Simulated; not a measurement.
# The antisite Ca_Mg (site 1) in CaMg3Si4O12 (C2) at charge −1, part 3 of 3

One charge state (−1) of a antisite in CaMg3Si4O12 (C2), run in a cell of 80 host atoms with 1 Mg taken out and 1 Ca put in.

Plane-wave PAW DFT, PBEsol; relaxation and single points of a defect supercell at fixed charge in a uniform background.

So far: Set-up; Geometry, PBEsol; Single point.

### 4. A twin run

Level of this step: plane-wave DFT, PBEsol; single point of a charged defect supercell on the structure relaxed with PBEsol, settings changed.

The same structure is run with another model, to see what that does to the forces and levels; the change is named below.

Contents of qm1_M1.try0/input.yaml:

```yaml
crystal:
  lattice:
    - [-1.56522574, 8.88673613, 5.01060885]
    - [8.16220748, 0.0, 5.06687067]
    - [9.72743322, 8.88673613, 0.05626182]
  atoms:
    - { symbol: Ca, position: [0.40045006, 0.09942999, 0.40103819] }
    - { symbol: Ca, position: [0.39272833, 0.09352625, 0.91134496] }
    - { symbol: Ca, position: [0.91075451, 0.60251358, 0.3933314] }
[... 2 atom lines left out ...]
    - { symbol: Mg, position: [0.19899416, 0.29407294, 0.70589754] }
    - { symbol: Mg, position: [0.70520919, 0.8011025, 0.19973178] }
[... 4 atom lines left out ...]
    - { symbol: Ca, position: [0.54777222, 0.45199827, 0.5484954] }
    - { symbol: Mg, position: [0.36715064, 0.63252359, 0.36785338] }
[... 21 atom lines left out ...]
    - { symbol: O, position: [0.70026879, 0.73038535, 0.39301781] }
[... 2 atom lines left out ...]
    - { symbol: O, position: [0.39245264, 0.17649994, 0.70092193] }
[... 4 atom lines left out ...]
    - { symbol: O, position: [0.56425119, 0.55248119, 0.33054205] }
[... 2 atom lines left out ...]
    - { symbol: O, position: [0.32975238, 0.55285866, 0.56494518] }
[... 13 atom lines left out ...]
    - { symbol: O, position: [0.50191345, 0.39837729, 0.75100757] }
[... 3 atom lines left out ...]
    - { symbol: O, position: [0.75028254, 0.34892975, 0.50256412] }
[... 15 atom lines left out ...]
    - { symbol: O, position: [0.67886935, 0.06556451, 0.78523092] }
  host:
    repeats: [1, 1, 1]
    atoms:
      - { symbol: Ca, position: [0.40057932, 0.09942068, 0.40057932] }
      - { symbol: Ca, position: [0.40057932, 0.09942068, 0.90057932] }
      # ... 78 more atoms of the perfect host
total_charge: -1
basis:
  ecutwfc: 420
  xc_grid: 2
hamiltonian:
  xc: pbesol
  pseudopotentials: { kind: paw, source: dft }
kpoints:
  mp_grid: { grid: [1, 1, 1], shift: [0.25, 0.25, 0.25] }
magnetization:
  spin_polarized: true
  initial_magnetization: 1
  spin_locking: { lock_magnetization: hard }
scf:
  occupations: { method: gaussian, width: 0.1 }
  max_iter: 60
output:
  forces: true
  eigenvalues: true
  charged_corrections:
    epsilon: [[2.95, 0.0, 0.03], [0.0, 2.96, 0.0], [0.03, 0.0, 3.03]]
    static_epsilon: [[8.32, 0.0, -0.49], [0.0, 8.02, 0.0], [-0.49, 0.0, 7.21]]
    defect_position: [0.548145, 0.451855, 0.548145]
```

Started as:

```console
> dft run input.yaml --threads 4 --pin off --max-ram 7536MiB --backend cpu --events-out ev --progress --plain --runs-dir out
```

Numbers of over 12 decimals in the logs are rounded to 6 here.

What it wrote:

```text
[...]
Warning: basis.ecutwfc = 420 eV is below the records' recommended 930 eV, and the density's cutoff is lower with it unless basis.ecutrho_ratio is high enough to keep the records' density cutoff: compare with a run at a higher cutoff
[...]
Crystal: 80 atoms, lattice volume = 867.851 Å³
Basis set: ecut = 420 eV, 16945 PW (Γ), exchange–correlation on 160×144×200 points (8 copies of the dense FFT grid, shifted against one another)
Bands: 337, of which v1, the nominal top of the filled ones, is band 257 counted from 1 (256 counted from 0)
Symmetry: 1 space group operations
[...]
k-points: 1
[...]
Starting moments: Σ|m| = 1 μB on 80 of 80 sites
[...]
SCF iter   1: F=—  HF=-66907.563244 eV  |F-HF|=—  |Δ(HF+E_count)|=         —  Δρ=5.31e-2 (↑5.31e-2 ↓4.97e-2)  dr2=1.21e2  dr2_m=4.09e-1  M=1.000 μB ∫|m|=1.072 μB  β_m=0.30  ethr=3.10e-3  ⟨swp⟩=9.0  Hψ=3692  notcnv=0  defer=100
[...]
SCF iter  12: F=-66869.594040 eV  HF=-66869.594040 eV  |F-HF|=1.17e-8  |Δ(HF+E_count)|=   5.03e-8  Δρ=9.07e-7 (↑9.07e-7 ↓9.03e-7)  dr2=2.20e-8  dr2_m=5.43e-11  M=1.000 μB ∫|m|=1.034 μB  ethr=1.85e-11  ⟨swp⟩=3.0  Hψ=1493  notcnv=0
SCF 1 converged in 12 iterations: F = -66869.594040 eV  dr2 = 2.20e-8
[...]
SCF converged after 12 iterations
[...]
Magnetization: 1.0000 μB (257.0000 up, 256.0000 down)
Absolute magnetization: 1.0349 μB (∫|ρ↑−ρ↓|, with the PAW one-centre terms)
[...]
Per-site moments (μB) at R_I (Å): [(0.00268997, 0.928703), (0.00302734, 0.933234), (0.00298742, 0.933109), [... 77 left out ...]
Free energy (F): -66869.594040 eV
[...]
Internal energy: -66869.594040 eV  (E = F + TS)
E sigma→0 (E₀):  -66869.594040 eV
Fermi energy:    10.855756 (↑ 11.441616, ↓ 8.364759) eV
[...]
--- Forces (eV/Å), atoms counted from 1 ---
  atom   1  Ca    -0.00186324     0.02907200    -0.00219918
  atom   2  Ca    -0.00627398     0.03271099     0.01676590
  [... 3 atoms left out ...]
  atom   6  Mg    -0.00522232     0.02805452     0.00468676
  atom   7  Mg     0.00053355     0.02935394    -0.00633635
  [... 4 atoms left out ...]
  atom  12  Ca    -0.00438145     0.04553405     0.00050988
  atom  13  Mg     0.00404425    -0.12010194     0.00376829
  [... 21 atoms left out ...]
  atom  35  O     -0.06753099     0.04906476     0.01554713
  [... 2 atoms left out ...]
  atom  38  O      0.07930206     0.07329785    -0.01651765
  [... 4 atoms left out ...]
  atom  43  O      0.07216945    -0.03145007    -0.04770325
  [... 2 atoms left out ...]
  atom  46  O     -0.06143269    -0.02989877     0.05379670
  [... 13 atoms left out ...]
  atom  60  O     -0.06371714    -0.16626323    -0.03095385
  [... 3 atoms left out ...]
  atom  64  O      0.07716973    -0.17829192     0.04021916
  [... 16 atoms left out ...]
  max |Σ_I F_I| component: 1.82e-4 eV/Å
[...]
--- Band table (eV) ---
[...]
```

It took 62 s on 4 threads of Arm Neoverse V2, shared host; peak memory 3.2 GiB.

The change under test: hamiltonian.pseudopotentials = {"kind": "paw", "source": "dft"}, scf.occupations.method = "gaussian" (was "fixed") and scf.occupations.width = 0.1. Keys that steer the run, such as step limits, occupations and the start, can differ too, as the input shows.

With another functional, other potentials or another cell content the total energies don't compare. The largest force component is 0.190 eV/Å, against 0.013 at the end of the first run.

From the caveats of place-levels on the PBEsol run of this state at a 2×2×2 shifted mesh, each cut to its opening words:

- charge −1 (1 μB): it parts from the run at its places by a charge that spreads by about 4.3 Å along one vector (1.5 Å or more is wide), by its potential at epsilon [[2.95, 0, [...]
- charge −1 (1 μB): a band-filling correction moves a carrier to the host's band edge, which changes its energy by -0.768 eV
- charge −1 (1 μB): its moments are held at its close (magnetization.spin_locking), by a field of 0.210 eV a Bohr magneton, and its energy and levels are of the state that this [...]

### 5. Summary of results

```yaml
charge: −1
total_moment: 1.00 μB, locked in the input
energy_gained_in_the_first_finished_relaxation_of_this_state_as_set_up: 3.43 eV, from the randomly displaced start
largest_displacement_from_the_ideal_sites: 0.18 Å
neighbours_of_ca12: O 2.18, O 2.18, O 2.23, O 2.23, O 2.30, O 2.30 Å
move_of_ca12_off_its_site: 0.00 Å
states_at_the_filling_edge: highest filled above lowest empty
```

In words: At charge −1 the cell relaxes by 3.43 eV from its start (a figure that depends in part on that start) in its first finished relaxation; after the last one (PBEsol) atoms stand up to 0.18 Å from the ideal sites. place-levels (PBEsol) holds charge −1 at 1 μB, and puts (0/−1) at 4.85 eV (with band filling) above the valence top, with a gap of 4.79 eV. The energy fell by 3.433 eV from the randomly displaced start; against the sites as typed, O35 ends farthest off, by 0.18 Å, once the mean shift is taken out. Against a neutral run at the same places, place-levels reads the difference in charge as wide (4.26 Å where it is widest against the cell, wide from 1.53 Å); the carrier so read can be that of either run. Under PBEsol at a 2×2×2 shifted mesh, the highest filled level lies above the lowest empty one, over k-points or spin channels, under a smearing of 0.01 eV. Under PBEsol at a 2×2×2 shifted mesh, the place-levels run that reads this state adds a band-filling term of -0.77 eV, which it does where it finds carriers beyond a band edge of the host. Under PBEsol the spin or a carrier reads as spread out; as far as it is, those hyperfine couplings shrink as the cell grows and aren't those of a centre alone. Limits: PBEsol makes the gap too small and tends to spread out bound carriers.

[Logs are printed without paths, hosts, clocks, repeated set-up lines and the standing remarks that a program may print on its own settings, such as how far it seeks lower states.]

[Hosts, paths, dates, database ids (printed as entryN), source tags and the programs' standing remarks are cut or masked in the printed files.]

[A defect's name tells the site on which it was built; relaxed atoms can leave that site.]

[For some hosts the program warned that the k-mesh of the response run may be too coarse for force constants and the static dielectric constant; such warnings are not shown here.]
